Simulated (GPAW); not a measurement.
Records of electronic-structure calculations.

Core-hole calculation of the O K edge in BaMnO3 (P6_3mc). It takes space group P6_3mc (No. 186, hexagonal). Conventional cell: a = 5.721 Å, b = 5.721 Å, c = 4.882 Å, α = 90.00°, β = 90.00°, γ = 120.00°. Nearest to Ba lie 12 O at 2.87 to 3.12 Å. Mn has 6 O at 1.91 Å nearest. Nearest to O lie 2 Mn at 1.91 Å and 4 Ba at 2.87 to 3.12 Å. Farther neighbours and most contacts between anions are not listed. The calculation used X-ray absorption from dipole matrix elements to empty bands, plane-wave PAW LDA+U (and 1 further level or step) in GPAW 26.7.0, with Hubbard u Mn: 3.9 eV, absorber element O, edge K, core hole FCH, cutoff 500 eV, 3×3×3 k-mesh, smearing width 0.02 eV, collinear spin, charge keyword 0 e, hole distance 4.882 Å, k mesh spectrum 3×3×3, empty bands 95, core width tabulated 0.1559 eV, starting moments 0 0 4 4 0 0 0 0 0 0 μB in one of its runs. The absorber and edge are O K, atom 5 of the ground-state input (counted from 1). The surroundings are 2 Mn at 1.91 Å (bent, 80°, site symmetry m), the highest intensity below 16 eV is 12.0 eV above the zero, height 2.06 and the photon energy of the zero (spin-polarised hole, raw) is 524.4 eV (LDA puts this hole about 4 eV below PBE, itself good to a few eV). It took 7 runs, 5.7 min in all on 4 MPI ranks of AMD EPYC 9R14 (Zen 4), shared host (the runs of this entry). The O K edge of atom 5, with 2 Mn at 1.91 Å (bent, 80°, site symmetry m), has its highest intensity of the first 16 eV at 12.0 eV above the zero, near 536 eV in photon energy (LDA puts this hole about 4 eV below PBE, itself good to a few eV), 2.1 times the mean level of the first 20 eV (Gaussian full width 0.9 eV up to 4 eV, rising linearly to 3.5 eV at 25 eV). With each curve scaled to its own mean, the area from −2 to 6 eV with the hole is 6.1 against 6.8, and the centre of weight from −1 to 20 eV moves by +0.2 eV (first and strongest maxima below 20 eV: 1.0 eV (2.24), 5.4 eV (1.46) and 12.5 eV (1.47) without the hole, 0.5 eV (1.65), 5.3 eV (1.59) and 12.0 eV (2.06) with it): the weight at the onset falls, probably as the absorber's own filled states drop away from the neighbours' empty ones and mix less with them. The holes are only 4.9 Å apart, so the shape is probably not converged with cell size; no larger cell was run here. The mesh is coarse (0.43 Å⁻¹ between points), so small maxima may be mesh ripples. The structure is a computed Materials Project entry and may be a hypothetical form.

[Hosts, paths, dates, database ids (printed as entryN), source tags and the programs' standing remarks are cut or masked in the printed files.]

[Lists of maxima count a maximum above −3 eV only where it reaches 4 % of the highest in the window and stands out from its surroundings by 2 % of it (1.5 % where it reaches 55 %); shoulders and weaker maxima are passed over, and of the rest the first, up to two pre-edge ones and the few strongest are named.]
